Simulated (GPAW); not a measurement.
# Cost against accuracy in the optics of CaF2 (Fluorite)

Settings are changed, step by step, from a base run on CaF2 (Fluorite).

Program: GPAW 26.7.0. Level of theory: DFT, PBE, plane-wave PAW (GPAW data sets), scalar-relativistic, RPA, optical limit. Results are calculated unless marked as measured.

Report form: the programs' logs are mostly left out.

### Step 1. Set-up

The structure is cubic, space group Fm-3m (No. 225). Conventional cell: a = 5.462 Å, b = 5.462 Å, c = 5.462 Å, α = 90.00°, β = 90.00°, γ = 90.00°. Nearest to Ca lie 8 F at 2.37 Å. Nearest to F lie 4 Ca at 2.37 Å. Farther neighbours and most contacts between anions are not listed.

As a file:

```xyz
3
Lattice="0.0000 2.7310 2.7310 2.7310 0.0000 2.7310 2.7310 2.7310 0.0000" Properties=species:S:1:pos:R:3 pbc="T T T"
Ca    0.0000    0.0000    0.0000
F     4.0965    4.0965    4.0965
F     1.3655    1.3655    1.3655
```

### Step 2. Bands for the response

At the fixed density, many empty bands are solved on the mesh of the response, since the spectrum sums over them.

This step: DFT, PBE, plane-wave PAW (GPAW data sets), scalar-relativistic, bands at fixed density (GPAW 26.7.0).

Contents of nscf.py:

```python
from ase.dft.bandgap import bandgap
from gpaw import GPAW, FermiDirac

calc = GPAW('gs.gpw').fixed_density(kpts={'size': (10, 10, 10), 'gamma': True}, nbands=43, convergence={'bands': 37},
                                    occupations=FermiDirac(0.001), txt='nscf.txt')
print('gap (eV)', bandgap(calc, output=None)[0])
print('direct gap (eV)', bandgap(calc, direct=True, output=None)[0])
print('top band over the Fermi level (eV)', min(calc.get_eigenvalues(kpt=k)[36] for k in range(len(calc.get_ibz_k_points()))) - calc.get_fermi_level())
calc.write('full.gpw', mode='all')
```

The run is started by

```bash
$ OMP_NUM_THREADS=1 python nscf.py
```

Wall time 62 s (1 thread of Arm Neoverse V1, shared host); peak memory 0.19 GiB.

This step gave:

| Property | Result |
| --- | --- |
| gap on the k-mesh | 7.278 eV |
| direct gap on the mesh | 7.538 eV |

### Step 3. Dielectric function, RPA

Local fields let the induced charge screen the field inside the cell, which as a rule lowers ε, most along directions where the density is uneven.

This step: DFT, PBE, plane-wave PAW (GPAW data sets), scalar-relativistic, RPA, optical limit (GPAW 26.7.0).

Contents of df.py:

```python
from gpaw.response.df import DielectricFunction

df = DielectricFunction('full.gpw', frequencies={'type': 'nonlinear', 'domega0': 0.03, 'omega2': 8},
                        ecut=70,
                        eta=0.12,
                        nbands=37,
                        txt='df.txt')
for direction in ['x']:
    df.get_dielectric_function(xc='RPA', direction=direction, filename=f'df_{direction}.csv')
```

The run is started by

```bash
$ OMP_NUM_THREADS=1 python df.py
```

It took 11 s on 1 thread; peak memory 0.28 GiB.

Numbers from this step:

| Item | Value |
| --- | --- |
| electronic dielectric constant ε∞, mean over x, y and z (by symmetry where fewer were run) | 2.160 |
| main peak of Im epsilon, first axis | 10.73 eV |

Values under the direct gap are tails of Lorentzian lines. Table of Im ε, E ∥ x by photon energy; read off at these points:

```csv
photon energy (eV),"Im ε, E ∥ x"
0.00,0
0.50,8.5e-4
1.00,0.00171
1.50,0.00263
2.00,0.00362
2.50,0.00471
3.00,0.00596
3.50,0.00742
4.00,0.00917
4.50,0.0113
5.00,0.0141
5.50,0.0179
6.00,0.0233
6.50,0.0317
7.00,0.0482
7.50,0.127
8.00,0.349
8.50,0.666
9.00,0.742
9.50,1.71
10.00,3.69
10.50,4.18
10.74,4.22
11.00,3.25
11.50,2.48
12.00,2.06
12.50,1.42
13.00,0.718
13.50,0.344
```

The Im ε, E ∥ x has its highest peak at 10.7 eV. 

### Step 4. Scissors of 2 eV

A scissors shift moves all empty bands up rigidly, as a cheap stand-in for the quasiparticle correction.

df.py, as its differences from that of step 3:

```diff
@@ -6,2 +6,3 @@
                         nbands=37,
+                        eshift=2,
                         txt='df.txt')
```

The run is started by

```bash
$ OMP_NUM_THREADS=1 python df.py
```

The job ended after 11 s (1 thread; peak memory 0.28 GiB).

This step gave:

| Property | Result |
| --- | --- |
| electronic dielectric constant ε∞, mean over x, y and z (by symmetry where fewer were run) | 2.019 |
| main peak of Im epsilon, first axis | 12.48 eV |

The runs together. Table of Im ε by photon energy; read off at these points:

```csv
photon energy (eV),base run,scissors of 2 eV
0.00,0,0
0.50,8.5e-4,5.2e-4
1.00,0.00171,0.00104
1.50,0.00263,0.00159
2.00,0.00362,0.00216
2.50,0.00471,0.00278
3.00,0.00596,0.00345
3.50,0.00742,0.00419
4.00,0.00917,0.00504
4.50,0.0113,0.00600
5.00,0.0141,0.00714
5.50,0.0179,0.00850
6.00,0.0233,0.0102
6.50,0.0317,0.0123
7.00,0.0482,0.0150
7.50,0.127,0.0187
8.00,0.349,0.0240
8.50,0.666,0.0324
9.00,0.742,0.0489
9.50,1.71,0.127
10.00,3.69,0.352
10.50,4.18,0.664
10.74,4.22,0.578
11.00,3.25,0.746
11.50,2.48,1.71
12.00,2.06,3.69
12.50,1.42,4.21
13.00,0.718,3.24
13.50,0.344,2.50
```

ε∞ goes from 2.16 to 2.02 and the main peak goes from 10.7 to 12.5 eV, at about the same cost with the bands' step included (this step alone took 11 s, against 11 s).

The Im ε (base run) has its highest peak at 10.7 eV. 

### Step 5. Scissors of 3 eV

The gap is opened by hand; the transitions move up and the static response falls.

df.py, as its differences from that of step 4:

```diff
@@ -6,3 +6,3 @@
                         nbands=37,
-                        eshift=2,
+                        eshift=3,
                         txt='df.txt')
```

The run is started by

```bash
$ OMP_NUM_THREADS=1 python df.py
```

Run time: 11 s. Hardware: 1 thread; peak memory 0.28 GiB.

This step gave:

| Quantity | Value |
| --- | --- |
| electronic dielectric constant ε∞, mean over x, y and z (by symmetry where fewer were run) | 1.963 |

The Im ε has structure finer than the step of the table below, so its rows give means over 0.5 eV, whole bins alone (the curve runs from 0 to 14.0 eV). Peaks (eV: height): base run 10.74: 4.23; scissors of 3 eV 13.69: 4.19.

The runs together. Table of Im ε by photon energy; means over each step:

```
photon energy (eV)  base run  scissors of 3 eV
               0.5    8.5e-4            4.2e-4
               1.0   0.00172            8.4e-4
               1.5   0.00263           0.00128
               2.0   0.00362           0.00173
               2.5   0.00472           0.00222
               3.0   0.00597           0.00274
               3.5   0.00743           0.00331
               4.0   0.00919           0.00394
               4.5    0.0114           0.00465
               5.0    0.0142           0.00546
               5.5    0.0180           0.00640
               6.0    0.0234           0.00751
               6.5    0.0320           0.00885
               7.0    0.0497            0.0105
               7.5     0.137            0.0126
               8.0     0.372            0.0153
               8.5     0.589            0.0190
               9.0     0.763            0.0244
               9.5      1.80            0.0330
              10.0      3.65            0.0507
              10.5      4.12             0.139
              11.0      3.34             0.372
              11.5      2.47             0.590
              12.0      2.09             0.764
              12.5      1.50              1.81
              13.0     0.743              3.65
              13.5     0.390              4.14
```

ε∞ goes from 2.16 to 1.96, at about the same cost with the bands' step included (this step alone took 11 s, against 11 s).

### Step 6. ALDA kernel

ALDA on top of RPA lets exchange and correlation respond too.

This step: DFT, PBE, plane-wave PAW (GPAW data sets), scalar-relativistic, linear-response TDDFT with the ALDA kernel, optical limit (GPAW 26.7.0).

Contents of df.py:

```python
from gpaw.response.df import DielectricFunction

df = DielectricFunction('full.gpw', frequencies={'type': 'nonlinear', 'domega0': 0.03, 'omega2': 8},
                        ecut=70,
                        eta=0.12,
                        nbands=37,
                        txt='df.txt')
for direction in ['x']:
    df.get_dielectric_function(xc='ALDA', direction=direction, filename=f'df_{direction}.csv')
```

The run is started by

```bash
$ OMP_NUM_THREADS=1 python df.py
```

Run time: 13 s. Hardware: 1 thread; peak memory 0.55 GiB.

This step gave:

```
electronic dielectric constant ε∞, mean over x, y and z (by symmetry where fewer were run) : 2.242
main peak of Im epsilon, first axis                                                        : 10.45 eV
```

The runs together. Im ε against photon energy; read off at these points:

```
photon energy (eV)  base run  ALDA kernel
              0.00         0            0
              0.50    8.5e-4       9.2e-4
              1.00   0.00171      0.00187
              1.50   0.00263      0.00287
              2.00   0.00362      0.00396
              2.50   0.00471      0.00516
              3.00   0.00596      0.00653
              3.50   0.00742      0.00813
              4.00   0.00917       0.0101
              4.50    0.0113       0.0125
              5.00    0.0141       0.0156
              5.50    0.0179       0.0197
              6.00    0.0233       0.0257
              6.50    0.0317       0.0352
              7.00    0.0482       0.0539
              7.50     0.127        0.143
              8.00     0.349        0.396
              8.50     0.666        0.767
              9.00     0.742        0.876
              9.50      1.71         1.95
             10.00      3.69         4.18
             10.50      4.18         4.67
             10.74      4.22         4.50
             11.00      3.25         3.35
             11.50      2.48         2.58
             12.00      2.06         2.08
             12.50      1.42         1.30
             13.00     0.718        0.675
             13.50     0.344        0.332
```

ε∞ goes from 2.16 to 2.24 and the main peak goes from 10.7 to 10.4 eV, at about the same cost with the bands' step included (this step alone took 13 s, against 11 s).

The Im ε (base run) has its highest peak at 10.7 eV. 

### Step 7. ALDA kernel with scissors of 0.5 eV

The adiabatic LDA kernel adds short-range exchange and correlation to the response; in crystals it binds no excitons.

df.py, as its differences from that of step 6:

```diff
@@ -6,2 +6,3 @@
                         nbands=37,
+                        eshift=0.5,
                         txt='df.txt')
```

The run is started by

```bash
$ OMP_NUM_THREADS=1 python df.py
```

The job ended after 13 s (1 thread; peak memory 0.55 GiB).

Read-outs, printed or worked out from the files:

```
electronic dielectric constant ε∞, mean over x, y and z (by symmetry where fewer were run) : 2.199
main peak of Im epsilon, first axis                                                        : 10.95 eV
```

The runs together. The Im ε by photon energy; read off at these points:

```
photon energy (eV)  base run  ALDA kernel with scissors of 0.5 eV
              0.00         0                                    0
              0.50    8.5e-4                               8.1e-4
              1.00   0.00171                              0.00164
              1.50   0.00263                              0.00250
              2.00   0.00362                              0.00344
              2.50   0.00471                              0.00446
              3.00   0.00596                              0.00561
              3.50   0.00742                              0.00694
              4.00   0.00917                              0.00850
              4.50    0.0113                               0.0104
              5.00    0.0141                               0.0128
              5.50    0.0179                               0.0158
              6.00    0.0233                               0.0200
              6.50    0.0317                               0.0260
              7.00    0.0482                               0.0354
              7.50     0.127                               0.0541
              8.00     0.349                                0.143
              8.50     0.666                                0.396
              9.00     0.742                                0.767
              9.50      1.71                                0.876
             10.00      3.69                                 1.95
             10.50      4.18                                 4.17
             10.74      4.22                                 4.63
             11.00      3.25                                 4.66
             11.50      2.48                                 3.35
             12.00      2.06                                 2.58
             12.50      1.42                                 2.07
             13.00     0.718                                 1.30
             13.50     0.344                                0.677
```

ε∞ goes from 2.16 to 2.20 and the main peak goes from 10.7 to 10.9 eV, at about the same cost with the bands' step included (this step alone took 13 s, against 11 s). Kernel and scissors change together here, so their effects are mixed.

### Step 8. ALDA kernel with scissors of 1 eV

df.py, as its differences from that of step 7:

```diff
@@ -6,3 +6,3 @@
                         nbands=37,
-                        eshift=0.5,
+                        eshift=1,
                         txt='df.txt')
```

The run is started by

```bash
$ OMP_NUM_THREADS=1 python df.py
```

It took 12 s on 1 thread; peak memory 0.55 GiB.

Read-outs, printed or worked out from the files:

```
electronic dielectric constant ε∞, mean over x, y and z (by symmetry where fewer were run) : 2.159
main peak of Im epsilon, first axis                                                        : 11.44 eV
```

The runs together. Im ε against photon energy; read off at these points:

```csv
photon energy (eV),base run,ALDA kernel with scissors of 1 eV
0.00,0,0
0.50,8.5e-4,7.1e-4
1.00,0.00171,0.00144
1.50,0.00263,0.00220
2.00,0.00362,0.00301
2.50,0.00471,0.00389
3.00,0.00596,0.00487
3.50,0.00742,0.00598
4.00,0.00917,0.00727
4.50,0.0113,0.00881
5.00,0.0141,0.0107
5.50,0.0179,0.0130
6.00,0.0233,0.0161
6.50,0.0317,0.0202
7.00,0.0482,0.0262
7.50,0.127,0.0356
8.00,0.349,0.0543
8.50,0.666,0.143
9.00,0.742,0.398
9.50,1.71,0.767
10.00,3.69,0.878
10.50,4.18,1.95
10.74,4.22,3.34
11.00,3.25,4.18
11.50,2.48,4.66
12.00,2.06,3.34
12.50,1.42,2.59
13.00,0.718,2.07
13.50,0.344,1.31
```

ε∞ stays at 2.16 and the main peak goes from 10.7 to 11.4 eV, at about the same cost with the bands' step included (this step alone took 12 s, against 11 s). Kernel and scissors change together here, so their effects are mixed.

### Step 9. Runs side by side

Times include the step that made the bands; memory is that of the last step alone.

Times are for 1 thread of Arm Neoverse V1, shared host. The series side by side:

```
no.                                  run  electronic dielectric constant ε∞, mean over x, y and z (by symmetry where fewer were run)  time  memory (GiB)
  1             dielectric function, RPA                                                                                       2.160  73 s          0.28
  2                     scissors of 2 eV                                                                                       2.019  73 s          0.28
  3                     scissors of 3 eV                                                                                       1.963  73 s          0.28
  4                          ALDA kernel                                                                                       2.242  74 s          0.55
  5  ALDA kernel with scissors of 0.5 eV                                                                                       2.199  74 s          0.55
  6    ALDA kernel with scissors of 1 eV                                                                                       2.159  74 s          0.55
```

### Step 10. Summary of results

```yaml
electronic_dielectric_constant_eps_infinity_mean_over_x_y_and_z_by_symmetry_where_fewer_were_run_rpa: 2.16
main_peak_of_im_epsilon_first_axis: 10.7 eV
```

What this shows: ε∞ moves most in “scissors of 3 eV” (-9 %), “scissors of 2 eV” (-7 %) and “ALDA kernel” (+4 %). It changes by under 1 % in “ALDA kernel with scissors of 1 eV”. On the mesh the gap is 7.28 eV and the least direct gap 7.54 eV, so on this mesh the band edges lie at different points. Across the runs of step 9 the electronic dielectric constant ε∞, mean over x, y and z (by symmetry where fewer were run) runs from 1.96 (scissors of 3 eV) to 2.24 (ALDA kernel). In the base spectrum excitons and phonon-assisted transitions are missing; PBE gaps are as a rule too small, which pulls the onset down and ε∞ up. The sum runs over mesh points, so small or evenly spaced maxima can still be ripples of the mesh. In this version of GPAW the matrix elements of the optical limit are incomplete, which can lower ε − 1 by up to a tenth where first-row anions or d states rule, and shift it by more in d metals.

[Machine, clock and banner lines and Python warnings are left out of the logs.]

[Logs are printed without paths, hosts, clocks, repeated set-up lines and the standing remarks that a program may print on its own settings, such as how far it seeks lower states.]

[Hosts, paths, dates, database ids (printed as entryN), source tags and the programs' standing remarks are cut or masked in the printed files.]
